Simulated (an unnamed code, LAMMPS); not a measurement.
# Convergence of a linear-scaling basis for liquid 1,4-dioxane at 300 K (140 atoms)

Aim: test how closely localised support functions follow the reference on liquid 1,4-dioxane at 300 K (140 atoms), and at what cost. A setting counts as converged where the r.m.s. difference of forces stays under 1 % of the r.m.s. force.

Calculated with the unnamed code; Kohn-Sham DFT, PBE+D4, PAW (set soft_2), plane waves.

### 1. Set-up

The cell holds 140 atoms: 40 C, 20 O and 80 H. Cell: a = 11.241 Å, b = 11.241 Å, c = 11.241 Å, α = 90.0°, β = 90.0°, γ = 90.0°. 10 1,4-dioxane placed at random, at 1.03 g/cm³; overlaps pushed apart, then 10 ps at 450 K with MMFF94 bonds, angles, torsions, charges and radii (Halgren, J. Comput. Chem. 17, 490 (1996)) in harmonic and 12-6 forms. Snapshot after 20 ps at 300 K and fixed volume.

Before any run, some limits are plain. The network of contacts between molecules at the start is that of the classical potential that made the cell, and needn't be the one that DFT or experiment would give. The density was typed from a rule of thumb and may lie off the real one at this temperature. Only the Γ point is sampled, in a cell whose shortest periodic width is 11 Å.

### 2. The classical run that made the cell

A classical potential supplies the starting structure, since it reaches far longer times than DFT.

This step: classical MD, MMFF94 bonds, angles, torsions, charges and radii (Halgren, J. Comput. Chem. 17, 490 (1996)) in harmonic and 12-6 forms (LAMMPS 22 Jul 2025 - Update 4).

in.lmp reads:

```
# liquid 1,4-dioxane
units real
atom_style full
boundary p p p
bond_style harmonic
angle_style harmonic
dihedral_style opls
improper_style harmonic
special_bonds lj 0 0 0.5 coul 0 0 0.75
read_data data.lmp
neigh_modify delay 0 every 1 check yes one 4000
comm_modify cutoff 12.0
timestep 0.5
thermo_style custom step time temp pe press density
thermo_modify norm yes
# push overlapping molecules apart
pair_style soft 2.6
pair_coeff * * 0.0
variable a equal ramp(1,60)
fix ad all adapt 1 pair soft a * * v_a
velocity all create 450 886455 mom yes dist gaussian
fix lim all nve/limit 0.03
fix lan all langevin 450 450 50 886456 zero yes
thermo 1000
run 3000 post no
unfix ad
pair_style lj/cut/coul/long 9.0
pair_modify mix arithmetic tail yes
pair_coeff 1 1 0.0678 3.3680   # C
pair_coeff 2 2 0.0763 3.0430   # O
pair_coeff 3 3 0.0216 2.5400   # H
kspace_style pppm 1.0e-4
thermo 100
minimize 1e-5 1e-3 300 3000
# [... 15 lines left out ...]
compute msd all msd com yes
thermo 5000
fix md all nvt temp 300 300 100
run 20000 post no
print "== T300: mean square displacement over the hold $(c_msd[4]:%.2f) A^2"
unfix md
uncompute msd
write_dump all custom T300.dump id type xs ys zs modify sort id
```

Run with:

```console
$ lmp -in in.lmp -log none -nocite
```

Numbers of over 12 decimals in the logs are rounded to 6 here.

What it wrote:

```text
LAMMPS (22 Jul 2025 - Update 4)
Reading data file ...
  orthogonal box = (0 0 0) to (11.24102 11.24102 11.24102)
  140 atoms
  orthogonal box = (0 0 0) to (11.24102 11.24102 11.24102)
  140 bonds
  260 angles
  300 dihedrals
   Step          Time           Temp          PotEng         Press         Density
         0   0              450            0.76458225    -10956.581      1.0300004
      1000   500            450.98061      2.0875733      14988.064      1.0300004
      2000   1000           436.99939      1.9650696      22128.254      1.0300004
      3000   1500           461.8668       1.913386       17127.346      1.0300004
PPPM initialization ...
  G vector (1/distance) = 0.28610646
  grid = 6 6 6
  estimated relative force accuracy = 2.6248032e-05
   Step          Time           Temp          PotEng         Press         Density
[... 14 lines left out ...]
      2000   1000           431.66835      4.3215747      3413.4151      1.0300004
   Step          Time           Temp          PotEng         Press         Density
      2000   1000           431.66835      4.3215747      3413.4151      1.0300004
[... 5 lines left out ...]
   Step          Time           Temp          PotEng         Press         Density
[... 4 lines left out ...]
   Step          Time           Temp          PotEng         Press         Density
[... 2 lines left out ...]
     25000   24000          347.42089      4.0771848      8433.7695      1.0300004
     30000   29000          281.17163      3.9907461      435.77107      1.0300004
     35000   34000          313.15057      3.927012      -1201.851       1.0300004
     37000   36000          326.39942      3.9070823     -6828.9655      1.0300004
== T300: mean square displacement over the hold 17.72 A^2
```

The input also reads data.lmp (atoms, bonds and types; not printed here).

### 3. Plane-wave single point

The first run uses the default basis; a harder plane-wave run follows as the reference for the support functions.

input.yaml reads:

```yaml
crystal:
  lattice:
    - [11.24102, 0.0, 0.0]
    - [0.0, 11.24102, 0.0]
    - [0.0, 0.0, 11.24102]
  atoms:
    - { symbol: C, position: [0.93905, 0.87458, 0.42725] }
    - { symbol: C, position: [0.93523, 0.75087, 0.48158] }
    - { symbol: O, position: [0.05073, 0.69708, 0.49086] }
    - { symbol: C, position: [0.13679, 0.78909, 0.5073] }
    - { symbol: C, position: [0.09146, 0.90032, 0.57125] }
    - { symbol: O, position: [0.00446, 0.96202, 0.49506] }
    - { symbol: H, position: [0.98459, 0.87511, 0.33995] }
    - { symbol: H, position: [0.85066, 0.91356, 0.42195] }
    - { symbol: H, position: [0.89017, 0.75011, 0.5682] }
    - { symbol: H, position: [0.88654, 0.681, 0.43296] }
    - { symbol: H, position: [0.20947, 0.75171, 0.55685] }
    - { symbol: H, position: [0.16113, 0.81436, 0.41513] }
    - { symbol: H, position: [0.16178, 0.96491, 0.5993] }
    - { symbol: H, position: [0.03857, 0.87965, 0.65195] }
    - { symbol: C, position: [0.03093, 0.54105, 0.93098] }
    - { symbol: C, position: [0.09402, 0.43763, 0.87364] }
    - { symbol: O, position: [0.10807, 0.46102, 0.75144] }
    - { symbol: C, position: [0.1355, 0.58098, 0.72038] }
    - { symbol: C, position: [0.18169, 0.6516, 0.82832] }
    - { symbol: O, position: [0.08444, 0.65369, 0.90562] }
    - { symbol: H, position: [0.94362, 0.54346, 0.8896] }
    - { symbol: H, position: [0.0128, 0.53036, 0.02637] }
    - { symbol: H, position: [0.18262, 0.43871, 0.91853] }
    - { symbol: H, position: [0.05566, 0.34847, 0.88842] }
    - { symbol: H, position: [0.20223, 0.58372, 0.65486] }
    - { symbol: H, position: [0.05523, 0.61359, 0.67456] }
    - { symbol: H, position: [0.20706, 0.74639, 0.81192] }
    - { symbol: H, position: [0.25449, 0.60538, 0.87141] }
    - { symbol: C, position: [0.75195, 0.80233, 0.13623] }
    - { symbol: C, position: [0.76695, 0.93523, 0.13395] }
    - { symbol: O, position: [0.86989, 0.97501, 0.07766] }
    - { symbol: C, position: [0.92862, 0.87961, 0.01132] }
    [... 102 atom lines left out ...]
    - { symbol: H, position: [0.87574, 0.26993, 0.39953] }
    - { symbol: H, position: [0.96003, 0.1556, 0.31995] }
    - { symbol: H, position: [0.09276, 0.49171, 0.34367] }
    - { symbol: H, position: [0.08294, 0.42803, 0.19617] }
    - { symbol: H, position: [0.91152, 0.56913, 0.22489] }
    - { symbol: H, position: [0.8767, 0.49937, 0.36072] }
kpoints:
  mp_grid: { grid: [1, 1, 1] }
hamiltonian:
  xc: pbe
  dispersion: d4
scf:
  occupations: { method: fermi_dirac, width: 0.025 }
output:
  forces: true
  stress: true
  populations: intrinsic
  dos:
    method: { smearing: { sigma: 0.08 } }
    de: 0.1
    projected: { site_lists: { C: [C], H: [H], O: [O] } }
  eigenvalues: true
  write_density: true
  write_potential: true
  volumetric_format: npy
  elf: true
```

Run with:

```console
$ dft run input.yaml --threads 8 --pin off --max-ram 15872MiB --backend cpu --events-out ev --progress --plain --runs-dir out
```

What it wrote:

```text
Engine: dft, x86_64-unknown-linux-gnu
Pseudopotentials: kind: paw
Pseudopotential: C, paw, valence charge 4, recommended cutoff 420 eV (normal), C.paw
Pseudopotential: O, paw, valence charge 6, recommended cutoff 420 eV (normal), O.paw
Pseudopotential: H, paw, valence charge 1, recommended cutoff 420 eV (normal), H.paw
[... 5 lines on functional and potentials left out ...]
Crystal: 140 atoms, lattice volume = 1420.421 Å³
Basis set: ecut = 420 eV, 27633 PW (Γ), exchange–correlation on 160×160×160 points (8 copies of the dense FFT grid, shifted against one another)
Bands: 320, of which v1, the nominal top of the filled ones, is band 180 counted from 1 (179 counted from 0)
Symmetry: 1 space group operations
Space group: P1 (ITA 1), of the structure as read, at distance tolerance 1.1e-4 Å
k-points: 1
[... 7 lines on functional and potentials left out ...]
Initial density: superposition of atomic densities (neutral atoms: chi_scale 0, normalization atom), corrected by the library's trained network
Initial wavefunctions: pseudopotential atomic-orbital guess
Functional: x = pbe(κ = 0.804, μ = 0.219515), c = pbe(β = 0.066725)
SCF iter   1: F=—  HF=-22648.835125 eV  |F-HF|=—  |Δ(HF+E_count)|=         —  Δρ=8.02e-3  dr2=1.11e0  ethr=1.77e-3  ⟨swp⟩=6.0  Hψ=1458  notcnv=0  defer=20
preconditioner: auto → Resta (q_TF=auto, 2.170 Å⁻¹)  ε∞=2.3  [insulator: Δε(μ)=4.445 eV  Ē_g=16.259 eV  σ=0.025 eV  W_gap=1.00  n_scr=250 (ndim 8)  ℏωp=18.7 eV  f_vac=0.258  D(μ)=0.00/eV (n_scr^D=0)  ε∞_Penn≈2.3]
SCF iter   2: F=—  HF=-22648.622781 eV  |F-HF|=—  |Δ(HF+E_count)|=   2.12e-1  Δρ=4.33e-3  dr2=1.80e-1  ethr=3.09e-4  ⟨swp⟩=2.0  Hψ=469  notcnv=0  defer=134
SCF iter   3: F=—  HF=-22648.623560 eV  |F-HF|=—  |Δ(HF+E_count)|=   7.79e-4  Δρ=1.74e-3  dr2=5.00e-2  ethr=4.99e-5  ⟨swp⟩=2.0  Hψ=329  notcnv=0  defer=134
SCF iter   4: F=—  HF=-22648.634030 eV  |F-HF|=—  |Δ(HF+E_count)|=   1.05e-2  Δρ=4.11e-4  dr2=3.82e-3  ethr=1.39e-5  ⟨swp⟩=2.0  Hψ=294  notcnv=0  defer=134
SCF iter   5: F=—  HF=-22648.635358 eV  |F-HF|=—  |Δ(HF+E_count)|=   1.33e-3  Δρ=1.90e-4  dr2=4.88e-4  ethr=1.06e-6  ⟨swp⟩=2.0  Hψ=364  notcnv=0  defer=134
SCF iter   6: F=—  HF=-22648.635529 eV  |F-HF|=—  |Δ(HF+E_count)|=   1.71e-4  Δρ=1.35e-4  dr2=2.06e-4  ethr=1.36e-7  ⟨swp⟩=2.0  Hψ=372  notcnv=0  defer=134
SCF iter   7: F=—  HF=-22648.635455 eV  |F-HF|=—  |Δ(HF+E_count)|=   7.37e-5  Δρ=2.20e-5  dr2=5.93e-6  ethr=5.72e-8  ⟨swp⟩=2.0  Hψ=366  notcnv=0  defer=134
SCF iter   8: F=—  HF=-22648.633926 eV  |F-HF|=—  |Δ(HF+E_count)|=   1.53e-3  Δρ=7.47e-6  dr2=7.59e-7  ethr=1.65e-9  ⟨swp⟩=2.0  Hψ=482  notcnv=0  defer=134
SCF iter   9: F=—  HF=-22648.633927 eV  |F-HF|=—  |Δ(HF+E_count)|=   8.09e-8  Δρ=3.17e-6  dr2=1.27e-7  ethr=2.78e-11  ⟨swp⟩=19.0  Hψ=2699  notcnv=0
SCF iter  10: F=-22648.633927 eV  HF=-22648.633927 eV  |F-HF|=1.04e-9  |Δ(HF+E_count)|=   1.24e-8  Δρ=1.02e-6  dr2=1.44e-8  ethr=2.78e-11  ⟨swp⟩=8.0  Hψ=1468  notcnv=0
SCF 1 converged in 10 iterations: F = -22648.633927 eV  dr2 = 1.44e-8
  greatest PAW one-centre occupation: 0.863 electrons in one spin orbital (limit 2), on the O atom at site 2 (counted from 0), in its partial waves of l = 0
WARN: The input density's exchange-correlation potential varies sharply where the density is thin. Do not read a vacuum level from v_tot or v_xc, or from such a field of the output density. On a cell that repeats whose density bears no net charge and no dipole along the vacuum's axis use v_es (v_loc + v_h of the components); [...]
SCF converged after 10 iterations
Free energy (F): -22648.633927 eV
Harris-Foulkes:  -22648.633927 eV  (|F-HF|=1.04e-9)
Internal energy: -22648.633927 eV  (E = F + TS)
E sigma→0 (E₀):  -22648.633927 eV
Fermi energy:    1.711462 eV
--- Per-component energies (eV) ---
  E_band       = -2857.548299
  E_kinetic    = 8259.611647
  E_local      = -28356.588772  (includes V_loc(G=0)·N_el)
  E_nonlocal   = 2175.071509
  E_hartree    = 10642.572335
  E_xc         = -4109.399476
  E_vxc        = -5179.354021  (∫ρ·V_xc dr)
  E_paw        = -7179.620798  (= ΣΔE_a)
  E_vpaw       = -1041.371850  (= ΣTr[D̂ρ^β])
  E_aug_tail   = -0.061770  (compensation charges beyond the density's cutoff)
  E_ewald      = -4074.123326
  E_disp       = -6.095276  (pairwise vdW)
  E_smearing   = -0.000000  (= −TS)
  E_closure    = -0.000000  (closes the sum)
  Σ components = -22648.633927   (vs F -22648.633927, Δ=0.00e0)
--- Forces (eV/Å), atoms counted from 1 ---
  atom   1  C      0.38299371     0.41342020    -0.42670553
  atom   2  C     -0.19726385    -1.04957314     0.11250924
  atom   3  O     -0.26322331     0.63277202     0.39569219
  atom   4  C     -0.06422697     0.60352838    -0.50408772
  atom   5  C     -1.03729656     0.40353330     0.01131047
  atom   6  O      0.92833829    -0.59484220     0.69724006
  atom   7  H     -0.56429795    -0.37312343    -0.17679358
  atom   8  H     -0.46903104    -0.20543307    -0.36734261
  atom   9  H      0.04368437     0.38527897     0.31616194
  atom  10  H     -0.38173169     0.71272717    -0.50184892
  atom  11  H      0.82717643    -0.26104066     0.12728208
  atom  12  H      0.66462277     0.20314442     0.39220972
  atom  13  H     -0.36849334    -0.47545998    -0.51642716
  atom  14  H      0.54472239    -0.33794767     0.10231753
[...]
atom 139  H      0.51497780     0.21203028    -0.13927846
  atom 140  H      0.17311131    -0.01988636    -0.06127504
  max |Σ_I F_I| component: 7.46e-5 eV/Å
--- Stress (GPa, compression-positive) ---
       -0.245153      -0.070345      -0.743197
       -0.070345      -0.606047       0.441235
       -0.743198       0.441234       0.996287
  P = ⅓ Tr σ = 0.0484 GPa (0.484 kbar)
--- Band table (eV) ---
  k-point 0: bands = ["-21.6134", "-21.5953", "-21.5109", "-21.4716", [... 304 levels ...], "10.9899", "11.0084", "11.0555", "11.0763", "11.1618", "11.2115", "11.2231", "11.2577", "11.2957", "11.3288", "11.3566", "11.4145"]
--- intrinsic populations: 140 sites ---
  site symbol       q [e]
     0      C      4.1451
     1      C      4.1450
     2      O      6.4040
[...]
139      H      0.8468
  spilling = 0.000000 (of n_electrons = 360.000000)
```

Run time: 5.6 s. Hardware: 8 threads of AMD EPYC 9R45, shared host; peak memory 1.7 GiB; 39 s of CPU time.

Reading the cycles: dr2 is the Hartree energy of the density residual (eV), the measure of convergence; HF is the Harris–Foulkes estimate of the energy, which meets the free energy F at convergence.

The program notes that the exchange-correlation potential is rough where the density is thin.

The run gave:

```
free energy                                      : -22648.6339 eV
free energy per atom                             : -161.7760 eV/atom
SCF cycles                                       : 10
pressure                                         : 0.04836 GPa
r.m.s. force component                           : 0.7303 eV/Å
longest force                                    : 3.408 eV/Å
Fermi energy                                     : 1.711 eV
gap (highest filled to lowest empty level) : 4.173 eV
```

The r.m.s. force component of 0.73 eV/Å and the pressure of 0.048 GPa set the scale for the differences below.

### 4. Plane waves at 750 eV (750 eV)

The grid of the support functions holds more waves than the default cutoff, so they are judged against a harder plane-wave run.

input.yaml, the sections that differ from step 3:

```yaml
output:
  forces: true
  eigenvalues: true
basis:
  ecutwfc: "750 eV"
# crystal, kpoints, hamiltonian, scf: as in step 3
```

What it wrote:

```text
[...]
Crystal: 140 atoms, lattice volume = 1420.421 Å³
Basis set: ecut = 750 eV, 66539 PW (Γ), exchange–correlation on 216×216×216 points (8 copies of the dense FFT grid, shifted against one another)
Bands: 320, of which v1, the nominal top of the filled ones, is band 180 counted from 1 (179 counted from 0)
Symmetry: 1 space group operations
[...]
k-points: 1
[...]
SCF iter   1: F=—  HF=-22649.361134 eV  |F-HF|=—  |Δ(HF+E_count)|=         —  Δρ=8.12e-3  dr2=1.12e0  ethr=1.77e-3  ⟨swp⟩=6.0  Hψ=1457  notcnv=0  defer=21
[...]
SCF iter   3: F=—  HF=-22649.141873 eV  |F-HF|=—  |Δ(HF+E_count)|=   2.14e-4  Δρ=1.76e-3  dr2=4.97e-2  ethr=5.00e-5  ⟨swp⟩=2.0  Hψ=328  notcnv=0  defer=22
automatic band count: iteration 3 solves 208 bands in place of 320: the levels show a gap, and the empty bands left out lie too high to hold charge; the band table lists the bands solved (type scf.n_extra_bands for more)
SCF iter   4: F=—  HF=-22649.152556 eV  |F-HF|=—  |Δ(HF+E_count)|=   1.07e-2  Δρ=4.09e-4  dr2=3.79e-3  ethr=1.38e-5  ⟨swp⟩=3.0  Hψ=295  notcnv=0  defer=22
SCF iter   5: F=—  HF=-22649.153967 eV  |F-HF|=—  |Δ(HF+E_count)|=   1.41e-3  Δρ=1.93e-4  dr2=4.97e-4  ethr=1.05e-6  ⟨swp⟩=2.0  Hψ=365  notcnv=0  defer=22
[...]
SCF iter   9: F=—  HF=-22649.155803 eV  |F-HF|=—  |Δ(HF+E_count)|=   7.31e-8  Δρ=3.20e-6  dr2=1.30e-7  ethr=2.28e-10  ⟨swp⟩=2.0  Hψ=366  notcnv=0  defer=22
SCF iter  10: F=-22649.155803 eV  HF=-22649.155803 eV  |F-HF|=1.41e-9  |Δ(HF+E_count)|=   1.33e-8  Δρ=1.03e-6  dr2=1.44e-8  ethr=2.78e-11  ⟨swp⟩=12.0  Hψ=940  notcnv=0
SCF 1 converged in 10 iterations: F = -22649.155803 eV  dr2 = 1.44e-8
[...]
SCF converged after 10 iterations
Free energy (F): -22649.155803 eV
[...]
Internal energy: -22649.155803 eV  (E = F + TS)
E sigma→0 (E₀):  -22649.155803 eV
Fermi energy:    1.710677 eV
[...]
Σ components = -22649.155803   (vs F -22649.155803, Δ=0.00e0)
--- Forces (eV/Å), atoms counted from 1 ---
  atom   1  C      0.37897390     0.41983610    -0.43597135
  atom   2  C     -0.20594508    -1.05895160     0.11723434
  atom   3  O     -0.26311954     0.63434773     0.39552506
  atom   4  C     -0.05388288     0.59919837    -0.50829728
[...]
atom 140  H      0.17687031    -0.02005182    -0.06947629
  max |Σ_I F_I| component: 8.90e-5 eV/Å
--- Band table (eV) ---
[...]
```

Run time: 8 s. Hardware: 8 threads; peak memory 3.5 GiB; 47 s of CPU time.

Forces differ from the reference by 5.7 meV/Å r.m.s., 0.78 % of their size, within a tolerance of 1 %; the energy by -3.7 meV/atom. It took 8 s and 10 cycles; the reference's time can't be set against it, since the two runs asked for unlike analyses.

[end of part 1 of 4]

[Logs are printed without paths, hosts, clocks, repeated set-up lines and the standing remarks that a program may print on its own settings, such as how far it seeks lower states.]

[Hosts, paths, dates, database ids (printed as entryN), source tags and the programs' standing remarks are cut or masked in the printed files.]

[The MMFF94 radii named for the starting cell were scaled by 0.96; in molecules described by MMFF94, hydrogen bound to N, O or S took a small fixed 12-6 site in their place.]
